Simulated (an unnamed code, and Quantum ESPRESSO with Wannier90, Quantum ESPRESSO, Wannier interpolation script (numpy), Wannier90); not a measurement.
## MnSi in the unnamed code and in Quantum ESPRESSO with Wannier90

The same cell of MnSi goes through two programs. Which numbers are robust?

Program: unnamed code, and Quantum ESPRESSO with Wannier90. Level of theory: PBE, plane waves, spinors with spin–orbit coupling; Wannier interpolation. Results are calculated unless marked as measured.

The database entry behind the starting cell differs from later determinations by our own check (0.1 to 0.3 % short, probably kX units), so it need not match the best structure at ambient conditions.

**1. Starting point**

Symmetry: P2_13, No. 198, cubic system. Conventional cell: a = 4.548 Å, b = 4.548 Å, c = 4.548 Å, α = 90.00°, β = 90.00°, γ = 90.00°. Nearest to Mn lie 7 Si at 2.30 to 2.53 Å. Nearest to Si lie 7 Mn at 2.30 to 2.53 Å. Farther neighbours are not listed.

The cell is taken from the Crystallography Open Database. 

**2. Self-consistent run, the unnamed code**

Anomalous and spin Hall currents need spin–orbit coupling here, so the states are spinors from the start. The run fixes the density and the energy scale for the windows of the Wannier step. With the coupling on, the direction of the moments lowers the symmetry and decides which components may be finite. A path through the zone is solved too, as a test for the model.

Starting order: parallel moments, majority spin along (0.00, 0.00, 1.00).

The input, input.yaml:

```yaml
crystal:
  lattice:
    - [4.548, 0.0, 0.0]
    - [0.0, 4.548, 0.0]
    - [0.0, 0.0, 4.548]
  atoms:
    - { symbol: Mn, position: [0.138, 0.138, 0.138], spin: 3.5, spin_axis: [0.0, 0.0, 1.0] }
    - { symbol: Mn, position: [0.362, 0.862, 0.638], spin: 3.5, spin_axis: [0.0, 0.0, 1.0] }
    - { symbol: Mn, position: [0.638, 0.362, 0.862], spin: 3.5, spin_axis: [0.0, 0.0, 1.0] }
    - { symbol: Mn, position: [0.862, 0.638, 0.362], spin: 3.5, spin_axis: [0.0, 0.0, 1.0] }
    - { symbol: Si, position: [0.846, 0.846, 0.846] }
    - { symbol: Si, position: [0.654, 0.154, 0.346] }
    - { symbol: Si, position: [0.346, 0.654, 0.154] }
    - { symbol: Si, position: [0.154, 0.346, 0.654] }
kpoints:
  mp_grid: { grid: [4, 4, 4] }
  band_path:
    path:
      - [0.0, 0.0, 0.0]
      - [0.0, 0.5, 0.0]
      - [0.5, 0.5, 0.0]
      - [0.0, 0.0, 0.0]
      - [0.5, 0.5, 0.5]
      - [0.0, 0.5, 0.0]
    npoints: 15
scf:
  occupations: { method: fermi_dirac, width: 0.05 }
  n_extra_bands: 62
  max_iter: 120
  lower_state_search: "off"
hamiltonian:
  xc: pbe
  pseudopotentials: { kind: nc_fr }
magnetization:
  noncollinear: true
  spin_orbit: true
basis:
  ecutwfc: 910.0
output:
  write_bands: true
  eigenvalues: true
checkpoint:
  write: ck
```

Command:

```
$ dft run input.yaml --threads 8 --pin off --max-ram 24576MiB --backend cpu --events-out ev --progress --plain --runs-dir out
```

Numbers of over 12 decimals in the logs are rounded to 6 here.

The log of the run:

```text
Warning: basis.ecutwfc = 910 eV is below the records' recommended 1306.14654 eV, and the density's cutoff is lower with it unless basis.ecutrho_ratio is high enough to keep the records' density cutoff: compare with a run at a higher cutoff
scf.n_extra_bands = 62 over 76 filled bands (N_el = 76.0): the run solves 138 bands
Engine: dft, aarch64-unknown-linux-gnu
Pseudopotentials: kind: nc_fr
[...]
k-point 0: bands = [... 72 lower, 15.3229, 15.3550, 15.3573, 16.4062, 16.4164, 16.4268, 16.4670, 16.4784, ... 58 higher]
  k-point 1: bands = [... 72 lower, 15.2359, 15.3736, 15.6792, 15.9317, 16.0555, 16.2531, 16.3411, 16.6690, ... 58 higher]
  k-point 2: bands = [... 72 lower, 15.3832, 15.4191, 15.5516, 15.5844, 15.9404, 15.9591, 16.4080, 16.4328, ... 58 higher]
  k-point 35: bands = [... 72 lower, 15.4335, 15.4335, 15.6524, 15.6524, 15.7306, 15.7306, 16.2027, 16.2027, ... 58 higher]
[key lines of the parts left out:]
SCF converged after 21 iterations
Magnetization: |M| = 4.1522 μB,  M = (+0.0000, -0.0000, +4.1522) μB
Free energy (F): -12315.415080 eV
Fermi energy:    15.845607 eV
```

It took 4 min on 8 threads of Arm Neoverse V1, shared host; peak memory 5.3 GiB.

Read from the output:

* Fermi energy: 15.85 eV
* magnetization: 4.152 μB

The largest moment ends at 1.0 μB, far under the largest typed one.

The cutoff lies under the one recommended for these potentials, to save time; total energies need not be converged at it.

**3. Overlaps and projections**

Hall sums need up to millions of k-points, far too many to solve directly. Wannier functions carry the Hamiltonian from a coarse mesh to any point. States in the frozen window are kept exactly on the mesh, and the wide outer window gives the s and p orbitals states to project on.

Trial orbitals: Mn 4s, Mn 4p, Mn 3d, Si 3s and Si 3p (104 spinor functions). The windows are counted from the Fermi energy of the run before: outer to 48.0 eV above it, frozen to 2.0 eV.

input.yaml, the sections that differ from step 2:

```yaml
kpoints:
  mp_grid: { grid: [4, 4, 4] }
checkpoint:
  read: ck
  post_process_only: true
output:
  wannier:
    kmesh: [3, 3, 3]
    projections:
      - { species: Mn, l: s, shell: 4 }
      - { species: Mn, l: p, shell: 4 }
      - { species: Mn, l: d, shell: 3 }
      - { species: Si, l: s, shell: 3 }
      - { species: Si, l: p, shell: 3 }
    seedname: w
    disentanglement:
      window: [2.79, 63.85]
      frozen_window: [2.79, 17.85]
      conv_tol: 1.0e-07
      mix: 1.0
    minimise: true
    stability_check: false
    conv_tol: 1.0e-05
    max_iter: 1500
    write_tb: true
    ahc: { kmesh: [12, 12, 12], sigma_tolerance_s_per_cm: 25.0 }
# crystal, scf, hamiltonian, magnetization, basis: as in step 2
```

The log of the run:

```text
[...]
Mn: the file doesn't list 4p, so it is added from the neutral free atom
[...]
Crystal: 8 atoms, lattice volume = 94.072 Å³
Basis set: ecut = 910 eV, 5887 PW (Γ)
Bands: 138, of which v1, the nominal top of the filled ones, is band 76 counted from 1 (75 counted from 0)
Symmetry: 2 space group operations + 2 with time reversal
[...]
k-points: 36 of 64 (time reversal used)
[...]
WARN: <dir> 464 periodic images of 464 elements of H(R) lie 4.88e-4 to 1.95e-3 Å beyond their element's nearest image, near the 9.77e-4 Å window within which an element is shared among its images; whether they share it moves the interpolated H(k) by 2.4e-2 eV (Frobenius norm, root mean square over the Brillouin zone); at the model's own mesh points H(k) does not change
[key lines of the parts left out:]
Magnetization: |M| = 4.1522 μB,  M = (+0.0000, +0.0000, +4.1522) μB
Free energy (F): -12315.415080 eV
Fermi energy:    15.845607 eV
```

It took 14 min on 8 threads; peak memory 10 GiB; 1.8 h of CPU time.

This step gave:

- gauge-invariant spread: 61.59 Å²
- total spread: 65.24 Å²
- line searches of the spread: 836
- subspace iterations: 909

**4. Interpolation on dense meshes**

The Berry curvature peaks sharply where spin–orbit coupling splits states near the Fermi energy, so the sum is repeated on finer meshes, and a temperature smooths the occupation step.

A script picks the subspace from the projections, lowers the spread by a short descent, and takes spin and orbital operators from the orthonormalised projections. Pairs of states closer than 0.02 eV are damped in the spin and orbital sums (the key broadening serves the optics alone). Meshes are rounded to multiples of the Wannier mesh, and the results are averaged over the point group, which imposes its zeros and equalities. The tops of the windows are set anew from the energies on the Wannier mesh. The key l_leaves_out drops the listed p shells from the orbital operator. Vectors are given as (σ_yz, σ_zx, σ_xy). The axis is that of the majority spin, which the programs print as a positive magnetization (up less down electrons); the magnetic moment of electrons points against their spin, so papers that count along it give the other sign.

The input, berry.in:

```
seed = w
model = projections
fermi_energy = 15.84561
temperature = 300
threads = 8
electrons = 44
moments = 0.001 0.002 1.039  -0.001 -0.002 1.039  -0.001 0.002 1.039  0.001 -0.002 1.039  -0.000 0.000 -0.013  0.000 -0.000 -0.013  0.000 0.000 -0.013  -0.000 -0.000 -0.013
meshes = 15 15 15  30 30 30  45 45 45
reduce_mesh = true
outer_window = 2.79 63.75
frozen_window = 2.79 17.85
subspace_iterations = 15
spread_steps = 150
start = atomic
l_leaves_out = 5 6 7 8  # p shells of the metals
broadening = 0.1
plane = -0.5 -0.0 -0.5  1 0 0  0 0 1
plane_points = 61
node_window = 0.2
node_mesh = 10
tight_binding_limit = true
bands_file = bands.tsv
path = 0 0 0  0 0.5 0  0.5 0.5 0  0 0 0  0.5 0.5 0.5  0 0.5 0
check_window = 1.5
```

Command:

```
$ python berry.py berry.in
```

The log of the run:

```text
Wannier interpolation of Berry-phase quantities

 bands 290, functions 104, k-points 27 (3 3 3), neighbours 6
 states in the outer window: 251 to 257; frozen: 54 to 55
 subspace: Omega_I = 66.8697 A^2 after 15 iterations; least singular value of the projections 1.12e-01; spread descent 150 steps; share on the trial orbitals 0.9807
 total spread 85.2585 A^2
   n      centre (A)                     spread (A^2)
   1    0.1721    0.4765    0.5977     0.7986
   2    0.1315    0.5629    0.5529     0.8183
   3    2.1019    4.0715    2.8717     0.7986
   4    2.1425    3.9851    2.8269     0.8183
   5    2.4461    1.7975    3.9503     0.7986
   6    2.4055    1.7111    3.9951     0.8183
[...]
sums are averaged over 4 operations of the point group (2 with time reversal)
 Fermi level of the model for 44 electrons at 300 K: 15.8102 eV (-35 meV from the typed one)

 bands on the path within 1.5 eV of the Fermi level: miss against the run's own, r.m.s. 18.1 meV, largest 102 meV (2903 levels)
 model ready after 141 s

 anomalous Hall conductivity at the Fermi level (S/cm)
   mesh            T = 0: yz          zx          xy    |  T: yz          zx          xy       seconds   points summed
   15   15   15          0.0         0.0      -315.8  |         0.0         0.0      -241.0      19.8      3375
   30   30   30          0.0         0.0       -84.9  |         0.0         0.0      -195.0      55.2      9720
   45   45   45          0.0         0.0      -168.8  |         0.0         0.0      -179.1     145.7     25920
 mesh 15 15 15: spin Hall z:xy x:yz y:zx     -98.2       9.0      -0.2; orbital    1843.0    1895.9    1887.3; Nernst   0.000   0.000  -1.072
 mesh 30 30 30: spin Hall z:xy x:yz y:zx     -86.0       7.9      -0.3; orbital    1863.8    1884.3    1881.7; Nernst   0.000   0.000   0.197
 mesh 45 45 45: spin Hall z:xy x:yz y:zx     -86.3       7.4      -0.2; orbital    1863.6    1883.1    1885.5; Nernst   0.000   0.000  -0.163
 without the off-diagonal position elements, mesh 30 30 30, at T:         0.0         0.0      -195.4
 largest part removed by the averaging on the shifted mesh 15 15 15 (noise of model and mesh): ahc 60, shc 8, ohc 26

 at the Fermi level, T = 300 K: states below 44.000, density of states 3.843 /eV a cell
 anomalous Nernst conductivity yz zx xy (A/(m K)):     0.000     0.000    -0.163
 plasma energies xx yy zz (eV):    2.277    2.280    2.268
 spin moment of the model (muB):    0.000    0.000    4.028
 orbital moment about the atoms (muB):   0.0000   0.0000   0.1129
 spin Hall conductivity ((hbar/e) S/cm); rows current, columns field
   x         0.0        0.0        0.0
             0.0        0.0        7.4
             0.0       22.0        0.0
   y         0.0        0.0       17.7
             0.0        0.0        0.0
            -0.2        0.0        0.0
   z         0.0      -86.3        0.0
            86.4        0.0        0.0
             0.0        0.0        0.0
 orbital (atom-centred) Hall conductivity ((hbar/e) S/cm); rows current, columns field
   x         0.0        0.0        0.0
             0.0        0.0     1883.1
             0.0    -2008.9        0.0
   y         0.0        0.0    -1969.6
             0.0        0.0        0.0
          1885.5        0.0        0.0
   z         0.0     1863.6        0.0
         -1990.4        0.0        0.0
             0.0        0.0        0.0
 Berry curvature dipole D_ab:   0.0162   0.0000   0.0000   0.0000  -0.0042   0.0000   0.0000   0.0000   0.0093

[...]
curvature map on 61 x 61 points: largest |Omega| x y z (A^2)       69.6        3.2       90.8

 touching points of neighbouring bands within 0.2 eV: 40 found (71 s; the search isn't exhaustive)
    k (fractional)              lower band  E-EF (eV)  Chern number
  -0.3841  -0.3841   0.2173       44      -0.088 line or unresolved
   0.3279   0.0005  -0.2809       45       0.130 line or unresolved
   0.2958   0.2622  -0.2843       45       0.157 line or unresolved
   0.3030  -0.2578  -0.2789       45       0.158 line or unresolved
   0.2648   0.2858  -0.2925       45       0.156 line or unresolved
  -0.4976  -0.4710  -0.2648       45      -0.035 line or unresolved
  -0.4883  -0.4939  -0.4826       41       0.028 line or unresolved
  -0.2924  -0.4775  -0.4921       43      -0.094 line or unresolved
  -0.3768   0.2235  -0.3766       44      -0.075       -1
   0.3691  -0.4953  -0.4821       43       0.036 line or unresolved
  -0.4792  -0.4954   0.4815       43       0.097 line or unresolved
  -0.3017   0.2606  -0.2774       45       0.159 line or unresolved
   0.4697  -0.2627  -0.4958       43      -0.142 line or unresolved
  -0.4929  -0.1936   0.4657       45      -0.129 line or unresolved
  -0.4978  -0.3487  -0.0328       45      -0.053 line or unresolved
  -0.1783  -0.4310   0.2359       45       0.189 line or unresolved
  -0.4947  -0.0318   0.4194       45      -0.155 line or unresolved
  -0.2418  -0.3683   0.2336       45       0.167 line or unresolved
  -0.1500  -0.4993  -0.4467       45      -0.166 line or unresolved
  -0.1012   0.2323   0.2140       44       0.155 line or unresolved
   0.3992   0.3968   0.2062       44      -0.108 line or unresolved
   0.1644  -0.4960  -0.3824       45      -0.060 line or unresolved
   0.2378  -0.3737   0.2320       45       0.168 line or unresolved
  -0.1809   0.4181   0.2432       45       0.181 line or unresolved
  -0.2423   0.3680   0.2349       45       0.165 line or unresolved
   0.4114  -0.1928   0.3995       44      -0.115 line or unresolved
  -0.0884  -0.2360   0.2238       44       0.146 line or unresolved
   0.4995   0.3599   0.0354       45      -0.085 line or unresolved
   0.2118  -0.3919  -0.4026       44      -0.106 line or unresolved
   0.1551   0.4981   0.2986       45       0.094 line or unresolved
  -0.3001  -0.2550  -0.2846       45       0.155 line or unresolved
   0.3823   0.3938  -0.2081       44      -0.091 line or unresolved
   0.1921   0.2693  -0.4962       45       0.155 line or unresolved
  -0.3897  -0.4005  -0.2038       44      -0.101 line or unresolved
   0.4162   0.2086   0.3972       44      -0.103       -1
   0.2426   0.0018  -0.2554       44       0.122 line or unresolved
   0.4233  -0.4229   0.1959       44      -0.134 line or unresolved
  -0.4025   0.4008   0.1991       44      -0.113 line or unresolved
  -0.3818  -0.2286  -0.3771       44      -0.076 line or unresolved
  -0.4059   0.4124  -0.1897       44      -0.121 line or unresolved

 done after 525 s
```

It took 8.8 min on 8 threads; peak memory 1.4 GiB.

Counting electrons on the dense mesh moves the Fermi energy by -35 meV from the typed one; the mesh and smearing of the self-consistent run and the miss of the model all enter. All sums of the script use the moved value.

The model follows the run's bands within 1.5 eV of the Fermi energy to 18 meV r.m.s. and 102 meV at worst, inside the 50 and 400 meV that were set as limits.

On the meshes from coarse to fine the Hall conductivity along the spin axis at 300 K reads -241, -195 and -179 S/cm. The last step changes it by about 9 %.

On the meshes from coarse to fine the spin Hall component z:xy at 300 K reads -98, -86 and -86 (hbar/e) S/cm. The last step changes it by under 1 %.

T = 300 K, mesh [45, 45, 45]. The anomalous Hall conductivity, xy by shift of the Fermi energy, zero at the neutral filling:

shift of the Fermi energy (eV), anomalous Hall conductivity, xy (S/cm) and a bar from the least value:
```
    -1.50       -196 #######
    -1.40        -11 ################
    -1.35        234 ###########################
    -1.25        238 ############################
    -1.20        287 ##############################
    -1.10        235 ############################
    -1.00        -93 ############
    -0.95       -191 #######
    -0.85       -170 ########
    -0.75        -30 ###############
    -0.70        -27 ###############
    -0.60       -152 #########
    -0.55       -320 #
    -0.45       -344 
    -0.35       -248 #####
    -0.30       -235 #####
    -0.20       -207 ######
    -0.10       -205 #######
    -0.05       -196 #######
     0.00       -179 ########
     0.05       -175 ########
     0.10       -161 #########
     0.20         -5 ################
     0.30         40 ##################
     0.35         40 ##################
     0.45         28 ##################
     0.55         24 #################
     0.60        -26 ###############
     0.70          9 #################
     0.75         26 ##################
     0.85         16 #################
     0.95         10 #################
     1.00         24 #################
     1.10          1 ################
     1.20       -103 ###########
     1.25       -142 ##########
     1.35       -130 ##########
     1.40        -60 #############
     1.50        -25 ###############
```

T = 300 K, mesh [45, 45, 45]. The spin Hall conductivity, z:xy by shift of the Fermi energy, zero at the neutral filling:

```
shift of the Fermi energy (eV)  spin Hall conductivity, z:xy ((hbar/e) S/cm)
                         -1.50                                          -213
                         -1.40                                          -291
                         -1.30                                          -175
                         -1.20                                          -143
                         -1.10                                         -83.5
                         -1.00                                         -38.2
                         -0.90                                         -25.8
                         -0.80                                          22.8
                         -0.65                                         -93.2
                         -0.55                                          -161
                         -0.45                                          -170
                         -0.35                                          -122
                         -0.25                                         -95.1
                         -0.15                                         -87.6
                         -0.05                                         -93.4
                          0.00                                         -86.3
                          0.05                                         -79.9
                          0.15                                         -36.5
                          0.25                                          22.6
                          0.35                                          28.9
                          0.45                                          16.5
                          0.55                                          11.7
                          0.65                                            16
                          0.80                                          24.8
                          0.90                                          23.8
                          1.00                                          12.4
                          1.10                                          20.8
                          1.20                                          22.1
                          1.30                                          38.9
                          1.40                                          25.5
                          1.50                                          18.3
```

[end of part 1 of 3]

[Logs and program files are shortened in this print: banners, set-up blocks, solver, clock and traceback lines can be left out without a mark of their own.]

[Logs are printed without paths, hosts, clocks, repeated set-up lines and the standing remarks that a program may print on its own settings, such as how far it seeks lower states.]

[Hosts, paths, dates, database ids (printed as entryN), source tags and the programs' standing remarks are cut or masked in the printed files.]

[Where a cell is said to come from a database of computed structures, the database is the Materials Project.]

[Lattice constants of own cells that a recipe calls measured were typed without a cited source.]

[This study's Quantum ESPRESSO runs used version 7.5.]
